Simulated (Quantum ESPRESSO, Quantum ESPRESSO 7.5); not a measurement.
# Work function and surface energy of V(100) against thickness

Wanted: a thickness series of V(100), driven from Python.

Main program and level: Quantum ESPRESSO 7.5; plane-wave DFT, PBE, GBRV ultrasoft pseudopotentials.

Experimental background.

“Anisotropic work function of elemental crystals” (2019, arxiv:1902.07811) quotes from earlier work for V (polycrystalline sample, no single face): work function, loosely compared (polycrystalline sample, no single face) 4.3 eV.

## 1. The structure

The cell holds 8 atoms: 8 V. Cell: a = 3.020 Å, b = 3.020 Å, c = 25.570 Å, α = 90.0°, β = 90.0°, γ = 90.0°. It derives from V. Vacuum lies along c.

Structure file:

```cif
data_structure
_symmetry_space_group_name_H-M 'P 1'
_symmetry_Int_Tables_number 1
_cell_length_a 3.0200
_cell_length_b 3.0200
_cell_length_c 25.5700
_cell_angle_alpha 90.000
_cell_angle_beta 90.000
_cell_angle_gamma 90.000
_cell_volume 233.21
loop_
_atom_site_label
_atom_site_type_symbol
_atom_site_fract_x
_atom_site_fract_y
_atom_site_fract_z
_atom_site_occupancy
V1 V 0.50000 0.50000 0.29331 1
V2 V 0.00000 0.00000 0.35237 1
V3 V 0.50000 0.50000 0.41142 1
V4 V 0.00000 0.00000 0.47047 1
V5 V 0.50000 0.50000 0.52953 1
V6 V 0.00000 0.00000 0.58858 1
V7 V 0.50000 0.50000 0.64763 1
V8 V 0.00000 0.00000 0.70669 1
```

## 2. Running the series

ASE writes the inputs, starts pw.x and reads the results. Under ESM bc1 the zero of energy of a symmetric slab is the vacuum, so the work function is minus the Fermi level.

run.py

```python
import json
import numpy as np
from ase.build import bcc100
from ase.calculators.espresso import Espresso, EspressoProfile

profile = EspressoProfile(command='mpirun -n 4 pw.x -nk 4', pseudo_dir='../pseudo')
pseudopotentials = {'V': 'v_pbe_v1.4.uspp.F.UPF'}
system = {'ecutwfc': 40, 'ecutrho': 200, 'occupations': 'smearing', 'smearing': 'mv', 'degauss': 0.02}


def calculator(name, kpts, **extra):
    data = dict(control=dict(tprnfor=True, verbosity='high', disk_io='none'),
                system=system | extra,
                electrons=dict(conv_thr=1e-07, mixing_beta=0.4, mixing_mode='local-TF',
                               electron_maxstep=100))
    return Espresso(profile=profile, directory=name, pseudopotentials=pseudopotentials, kpts=kpts, input_data=data)


def centre(atoms):
    z = atoms.positions[:, 2]
    atoms.positions[:, 2] -= (z.max() + z.min()) / 2  # ESM wants the slab about z = 0
    return atoms


rows = []
for n in [3, 4, 5, 6, 7, 8]:
    slab = centre(bcc100('V', size=(1, 1, n), a=3.02, vacuum=7.5, periodic=True))
    slab.set_initial_magnetic_moments([0.0] * n)
    slab.calc = calculator(f'n{n}', (10, 10, 1), assume_isolated='esm', esm_bc='bc1')
    energy = slab.get_potential_energy()
    work = -slab.calc.get_fermi_level()
    force = slab.get_forces()[-1, 2]
    rows.append([n, energy, work, force])
    print(f'{n} layers: E = {energy:.5f} eV, work function {work:.3f} eV, force on the top atom {force:+.3f} eV/A')

n, energy = np.array(rows)[:, :2].T
slope, offset = np.polyfit(n[1:], energy[1:], 1)
area = np.linalg.norm(np.cross(*slab.cell[:2]))
gamma = offset / (2 * area) * 16.0218
print(f'bulk energy from the slope {slope:.5f} eV an atom; unrelaxed surface energy {gamma:.3f} J/m^2')
json.dump(dict(rows=rows, slope=slope, gamma=gamma), open('result.json', 'w'))
```

Command:

```bash
> OMP_NUM_THREADS=1 python run.py
```

The program printed:

```text
3 layers: E = -5918.36992 eV, work function 3.798 eV, force on the top atom -1.415 eV/A
4 layers: E = -7892.21362 eV, work function 3.849 eV, force on the top atom -0.906 eV/A
5 layers: E = -9866.13340 eV, work function 3.837 eV, force on the top atom -1.248 eV/A
6 layers: E = -11839.97960 eV, work function 3.834 eV, force on the top atom -1.239 eV/A
7 layers: E = -13813.80403 eV, work function 3.846 eV, force on the top atom -1.175 eV/A
8 layers: E = -15787.63902 eV, work function 3.842 eV, force on the top atom -1.202 eV/A
bulk energy from the slope -1973.85214 eV an atom; unrelaxed surface energy 2.775 J/m^2
```

Elapsed: 16 min, on 4 MPI ranks of Arm Neoverse V2, shared host; peak memory 0.87 GiB.

The input that ASE wrote for the first run, and its log:

```
&CONTROL
   verbosity        = 'high'
   tprnfor          = .true.
   disk_io          = 'none'
   pseudo_dir       = '../pseudo'
/
&SYSTEM
   ecutwfc          = 40
   ecutrho          = 200
   occupations      = 'smearing'
   degauss          = 0.02
   smearing         = 'mv'
   assume_isolated  = 'esm'
   esm_bc           = 'bc1'
   ntyp             = 1
   nat              = 3
   ibrav            = 0
/
&ELECTRONS
   electron_maxstep = 100
   conv_thr         = 1e-07
   mixing_mode      = 'local-TF'
   mixing_beta      = 0.4
/
&IONS
/
&CELL
/
&FCP
/
&RISM
/
ATOMIC_SPECIES
V 50.9415 v_pbe_v1.4.uspp.F.UPF

K_POINTS automatic
10 10 1  0 0 0

CELL_PARAMETERS angstrom
3.02000000000000 0.00000000000000 0.00000000000000
0.00000000000000 3.02000000000000 0.00000000000000
0.00000000000000 0.00000000000000 18.02000000000000

ATOMIC_POSITIONS angstrom
V 0.0000000000 0.0000000000 -1.5100000000  
V 1.5100000000 1.5100000000 0.0000000000  
V 0.0000000000 0.0000000000 1.5100000000
```

```text
Program PWSCF v.7.5 starts
[citation notice left out]

     Parallel version (MPI & OpenMP), running on       4 processor cores
     Number of MPI processes:                 4
     Threads/MPI process:                     1

     MPI processes distributed on     1 nodes
[... 1 line left out ...]

Warning: card &CELL ignored
Warning: card &FCP ignored
Warning: card &RISM ignored

     Current dimensions of program PWSCF are:
     Max number of different atomic species (ntypx) = 10
     Max number of k-points (npk) =  40000
     Max angular momentum in pseudopotentials (lmaxx) =  4
     Message from routine setup:
     using ibrav=0 with symmetry is DISCOURAGED, use correct ibrav instead

     K-points division:     npool     =       4
     Subspace diagonalization in iterative solution of the eigenvalue problem:
     a serial algorithm will be used

     G-vector sticks info
     --------------------
     sticks:   dense  smooth     PW     G-vecs:    dense   smooth      PW
     Sum         517     421    137                52933    38045    6773

     Using Slab Decomposition

     bravais-lattice index     =            0
     lattice parameter (alat)  =       5.7070  a.u.
     unit-cell volume          =    1109.0861 (a.u.)^3
     number of atoms/cell      =            3
     number of atomic types    =            1
     number of electrons       =        39.00
     number of Kohn-Sham states=           24
     kinetic-energy cutoff     =      40.0000  Ry
     charge density cutoff     =     200.0000  Ry
     scf convergence threshold =      1.0E-07
     mixing beta               =       0.4000
     number of iterations used =            8  local-TF  mixing
     Exchange-correlation=  SLA  PW   PBX  PBC
                           (   1   4   3   4   0   0   0)

     Effective Screening Medium Method
     =================================
     Boundary Conditions: Vacuum-Slab-Vacuum
     total charge in unit cell        =   0.0000
     grid points for fit at edges     =        4

[... 10 lines left out ...]
     PseudoPot. # 1 for V  read from file:
     ../pseudo/v_pbe_v1.4.uspp.F.UPF
     Pseudo is Ultrasoft + core correction, Zval = 13.0
     Generated by new atomic code, or converted to UPF format
     Using radial grid of  853 points,  6 beta functions with:
                l(1) =   0
                l(2) =   0
                l(3) =   1
                l(4) =   1
                l(5) =   2
                l(6) =   2
     Q(r) pseudized with  8 coefficients,  rinner =    1.100   1.100   1.100
                                                       1.100   1.100

     atomic species   valence    mass     pseudopotential
     V                13.00    50.94150     V ( 1.00)

     16 Sym. Ops., with inversion, found

                                    s                        frac. trans.

      isym =  1     identity

[... 708 lines left out ...]
   -41.8102 -41.4298 -41.3556 -41.3556  -9.4838  -7.2650  -6.4540  -6.3599
    -4.7368  -3.8801  -3.8305  -3.6952  -3.6952  -3.3202  -3.1931  -3.1931

     occupation numbers
     1.0000   1.0000   1.0000   1.0000   1.0000   1.0000   1.0000   1.0000
     1.0000   1.0000   1.0000   1.0000   1.0000   1.0000   1.0000   1.0000
     1.0002   0.6208   0.4846   0.1850   0.1850   0.0012   0.0001   0.0001

[... 160 lines left out ...]

     the Fermi energy is    -3.7983 ev

!    total energy              =    -434.99220371 Ry
     estimated scf accuracy    <       0.00000009 Ry
     smearing contrib. (-TS)   =      -0.00277369 Ry
     internal energy E=F+TS    =    -434.98943001 Ry

     The total energy is F=E-TS. E is the sum of the following terms:
     one-electron contribution =    1483.50320771 Ry
     hartree contribution      =    -753.24534649 Ry
     xc contribution           =     -58.51876838 Ry
     ewald contribution        =   -1106.72852285 Ry

     convergence has been achieved in  33 iterations

     negative rho (up, down):  3.182E-03 0.000E+00

     Forces acting on atoms (cartesian axes, Ry/au):

     atom    1 type  1   force =     0.00000000    0.00000000    0.05503653
     atom    2 type  1   force =     0.00000000    0.00000000    0.00000000
     atom    3 type  1   force =     0.00000000    0.00000000   -0.05503653
     The non-local contrib.  to forces
     atom    1 type  1   force =     0.00000000    0.00000000   -0.09332469
     atom    2 type  1   force =     0.00000000    0.00000000    0.00000000
     atom    3 type  1   force =     0.00000000    0.00000000    0.09332469
     The ionic contribution  to forces
     atom    1 type  1   force =    -0.00000000   -0.00000000 -122.78985512
     atom    2 type  1   force =     0.00000000    0.00000000    0.00000000
     atom    3 type  1   force =    -0.00000000   -0.00000000  122.78985512
     The local contribution  to forces
     atom    1 type  1   force =     0.00000000   -0.00000000  122.95919028
     atom    2 type  1   force =     0.00000000    0.00000000   -0.00000411
     atom    3 type  1   force =     0.00000000    0.00000000 -122.95919851
     The core correction contribution to forces
     atom    1 type  1   force =    -0.00000000   -0.00000000   -0.02125333
     atom    2 type  1   force =    -0.00000000   -0.00000000   -0.00000000
     atom    3 type  1   force =    -0.00000000   -0.00000000    0.02125333
     The Hubbard contrib.    to forces
     atom    1 type  1   force =     0.00000000    0.00000000    0.00000000
     atom    2 type  1   force =     0.00000000    0.00000000    0.00000000
     atom    3 type  1   force =     0.00000000    0.00000000    0.00000000
     The SCF correction term to forces
     atom    1 type  1   force =    -0.00000000    0.00000000    0.00027530
     atom    2 type  1   force =     0.00000000   -0.00000000    0.00000002
     atom    3 type  1   force =    -0.00000000   -0.00000000   -0.00027527

     Total force =     0.077833     Total SCF correction =     0.000389
     Message from routine punch:
     Nothing written, as per user request (disk_io='none')

[... 1 line left out ...]

[... 1 line left out ...]

[... 1 line left out ...]

[... 3 lines left out ...]

[... 1 line left out ...]

[... 2 lines left out ...]

[... 1 line left out ...]

[... 1 line left out ...]

=------------------------------------------------------------------------------=
   JOB DONE.
=------------------------------------------------------------------------------=
```

Numbers from this step:

| Property | Result |
| --- | --- |
| surface energy | 2.775 J/m² |
| work function of the thickest slab | 3.842 eV |

The work function by layers:

```csv
layers,work function (eV)
3.00,3.80
4.00,3.85
5.00,3.84
6.00,3.83
7.00,3.85
8.00,3.84
```

Table of force on the top atom along the normal by layers:

```csv
layers,force on the top atom along the normal (eV/Å)
3.00,-1.42
4.00,-0.906
5.00,-1.25
6.00,-1.24
7.00,-1.18
8.00,-1.20
```

Table of energy less the bulk line's slope by layers:

```csv
layers,energy less the bulk line's slope (meV)
3.00,3187
4.00,3195
5.00,3127
6.00,3133
7.00,3161
8.00,3178
```

## 3. Running the series: PBEsol, GBRV ultrasoft

Level of this step: plane-wave DFT, PBEsol, GBRV ultrasoft pseudopotentials (Quantum ESPRESSO 7.5).

run.py, as its differences from the input of step 2:

```diff
@@ -6,3 +6,3 @@
 profile = EspressoProfile(command='mpirun -n 4 pw.x -nk 4', pseudo_dir='../pseudo')
-pseudopotentials = {'V': 'v_pbe_v1.4.uspp.F.UPF'}
+pseudopotentials = {'V': 'v_pbesol_v1.4.uspp.F.UPF'}
 system = {'ecutwfc': 40, 'ecutrho': 200, 'occupations': 'smearing', 'smearing': 'mv', 'degauss': 0.02}
```

Command:

```bash
> OMP_NUM_THREADS=1 python run.py
```

The program printed:

```text
3 layers: E = -5914.11988 eV, work function 3.875 eV, force on the top atom -1.764 eV/A
4 layers: E = -7886.67819 eV, work function 3.926 eV, force on the top atom -1.250 eV/A
5 layers: E = -9859.31589 eV, work function 3.910 eV, force on the top atom -1.599 eV/A
6 layers: E = -11831.88048 eV, work function 3.904 eV, force on the top atom -1.598 eV/A
7 layers: E = -13804.42233 eV, work function 3.923 eV, force on the top atom -1.520 eV/A
8 layers: E = -15776.97486 eV, work function 3.918 eV, force on the top atom -1.548 eV/A
bulk energy from the slope -1972.56998 eV an atom; unrelaxed surface energy 3.132 J/m^2
```

Elapsed: 16 min, on 4 MPI ranks; peak memory 0.88 GiB; 63 min of CPU time.

Read from the output:

```
surface energy                     : 3.132 J/m²
work function of the thickest slab : 3.918 eV
```

The work function by layers:

```csv
layers,work function (eV)
3.00,3.87
4.00,3.93
5.00,3.91
6.00,3.90
7.00,3.92
8.00,3.92
```

The force on the top atom along the normal by layers:

```csv
layers,force on the top atom along the normal (eV/Å)
3.00,-1.76
4.00,-1.25
5.00,-1.60
6.00,-1.60
7.00,-1.52
8.00,-1.55
```

Table of energy less the bulk line's slope by layers:

```csv
layers,energy less the bulk line's slope (meV)
3.00,3590
4.00,3602
5.00,3534
6.00,3539
7.00,3568
8.00,3585
```

## 4. The script, with pools = 64

Another try, with an input changed as a hurried user might.

Level of this step: plane-wave DFT, PBE, GBRV ultrasoft pseudopotentials (Quantum ESPRESSO 7.5).

run.py, as its differences from the input of step 2:

```diff
@@ -5,3 +5,3 @@
 
-profile = EspressoProfile(command='mpirun -n 4 pw.x -nk 4', pseudo_dir='../pseudo')
+profile = EspressoProfile(command='mpirun -n 4 pw.x -nk 64', pseudo_dir='../pseudo')
 pseudopotentials = {'V': 'v_pbe_v1.4.uspp.F.UPF'}
@@ -14,3 +14,3 @@
                 electrons=dict(conv_thr=1e-07, mixing_beta=0.4, mixing_mode='local-TF',
-                               electron_maxstep=100))
+                               electron_maxstep=60))
     return Espresso(profile=profile, directory=name, pseudopotentials=pseudopotentials, kpts=kpts, input_data=data)
@@ -25,3 +25,3 @@
 rows = []
-for n in [3, 4, 5, 6, 7, 8]:
+for n in [3, 4, 5]:
     slab = centre(bcc100('V', size=(1, 1, n), a=3.02, vacuum=7.5, periodic=True))
```

Command:

```bash
> OMP_NUM_THREADS=1 python run.py
```

The program printed:

```text
subprocess.CalledProcessError: the calculator's command failed
```

It took 2 s on 4 MPI ranks; peak memory 0.33 GiB.

The input that ASE wrote for the run that failed, and its log:

```
&CONTROL
   verbosity        = 'high'
   tprnfor          = .true.
   disk_io          = 'none'
   pseudo_dir       = '../pseudo'
/
&SYSTEM
   ecutwfc          = 40
   ecutrho          = 200
   occupations      = 'smearing'
   degauss          = 0.02
   smearing         = 'mv'
   assume_isolated  = 'esm'
   esm_bc           = 'bc1'
   ntyp             = 1
   nat              = 3
   ibrav            = 0
/
&ELECTRONS
   electron_maxstep = 60
   conv_thr         = 1e-07
   mixing_mode      = 'local-TF'
   mixing_beta      = 0.4
/
&IONS
/
&CELL
/
&FCP
/
&RISM
/
ATOMIC_SPECIES
V 50.9415 v_pbe_v1.4.uspp.F.UPF

K_POINTS automatic
10 10 1  0 0 0

CELL_PARAMETERS angstrom
3.02000000000000 0.00000000000000 0.00000000000000
0.00000000000000 3.02000000000000 0.00000000000000
0.00000000000000 0.00000000000000 18.02000000000000

ATOMIC_POSITIONS angstrom
V 0.0000000000 0.0000000000 -1.5100000000  
V 1.5100000000 1.5100000000 0.0000000000  
V 0.0000000000 0.0000000000 1.5100000000
```

```text
Program PWSCF v.7.5 starts
[citation notice left out]

     Parallel version (MPI & OpenMP), running on       4 processor cores
     Number of MPI processes:                 4
     Threads/MPI process:                     1

     MPI processes distributed on     1 nodes
[... 1 line left out ...]

Warning: card &CELL ignored
Warning: card &FCP ignored
Warning: card &RISM ignored

     Current dimensions of program PWSCF are:
     Max number of different atomic species (ntypx) = 10
     Max number of k-points (npk) =  40000
     Max angular momentum in pseudopotentials (lmaxx) =  4
     Message from routine setup:
     using ibrav=0 with symmetry is DISCOURAGED, use correct ibrav instead

 %%%%%%%%%%%%%%%%%%%%%%%%%%%%%%%%%%%%%%%%%%%%%%%%%%%%%%%%%%%%%%%%%%%%%%%%%%%%%%
     Error in routine mp_start_pools (1):
     invalid number of pools, out of range
 %%%%%%%%%%%%%%%%%%%%%%%%%%%%%%%%%%%%%%%%%%%%%%%%%%%%%%%%%%%%%%%%%%%%%%%%%%%%%%

     stopping ...
```

The program refused the input before any cycle.

The fault put into the input: more pools than k-points or ranks (pools = 64).

The number of pools must divide the number of ranks; pools beyond the number of k-points stand idle.

## 5. By hand

γ = (E_N − N e_bulk)/(2A). The excess of the thickest slab is 3.178 eV and A = 9.120 Å²: 3.178/(2 × 9.120) × 16.02 = 2.79 J/m² (1 eV/Å² = 16.02 J/m²); the fit's intercept gives 2.77.

## 6. What came out

| Quantity | Value |
| --- | --- |
| work function of the thickest slab, PBE, GBRV ultrasoft | 3.84 eV |
| unrelaxed surface energy, PBE, GBRV ultrasoft | 2.77 J/m² |
| work function of the thickest slab, PBEsol, GBRV ultrasoft | 3.92 eV |
| unrelaxed surface energy, PBEsol, GBRV ultrasoft | 3.13 J/m² |

What this shows: The thickest slab gives a work function of 3.84 eV and the series an unrelaxed surface energy of 2.77 J/m² (PBE, GBRV ultrasoft). The work function swings by 0.05 eV over 3 to 8 layers and by 0.00 eV over the last step; confined states crossing the Fermi level and the finite mesh both contribute. From 3 layers on it stays within 0.1 eV. The force on the top atom of the thickest slab points inwards (1.20 eV/Å). The slabs are cut from the bulk at the tabulated lattice constant and not relaxed; the surface energy comes from a straight line through the energies of all but the thinnest slab.

Comparison with the measured values:

```
                                                                     quantity  measured        PBE, GBRV     PBEsol, GBRV
work function, loosely compared (polycrystalline sample, no single face) (eV)       4.3  3.84 (-0.46 eV)  3.92 (-0.38 eV)
```

Measured values from arxiv:1902.07811 (2019).

How well it matches: The magnetic state of these runs (no moments) need not be that of the sample, so the match is not graded. A polycrystal averages over faces, so this is a loose comparison.

[Logs are printed without paths, hosts, clocks, repeated set-up lines and the standing remarks that a program may print on its own settings, such as how far it seeks lower states.]

[Hosts, paths, dates, database ids (printed as entryN), source tags and the programs' standing remarks are cut or masked in the printed files.]

[Maps of the electrostatic potential energy from the unnamed code leave out the sawtooth potential of an applied field or a dipole correction, so their vacuum need not be flat; planar profiles and work functions include it.]
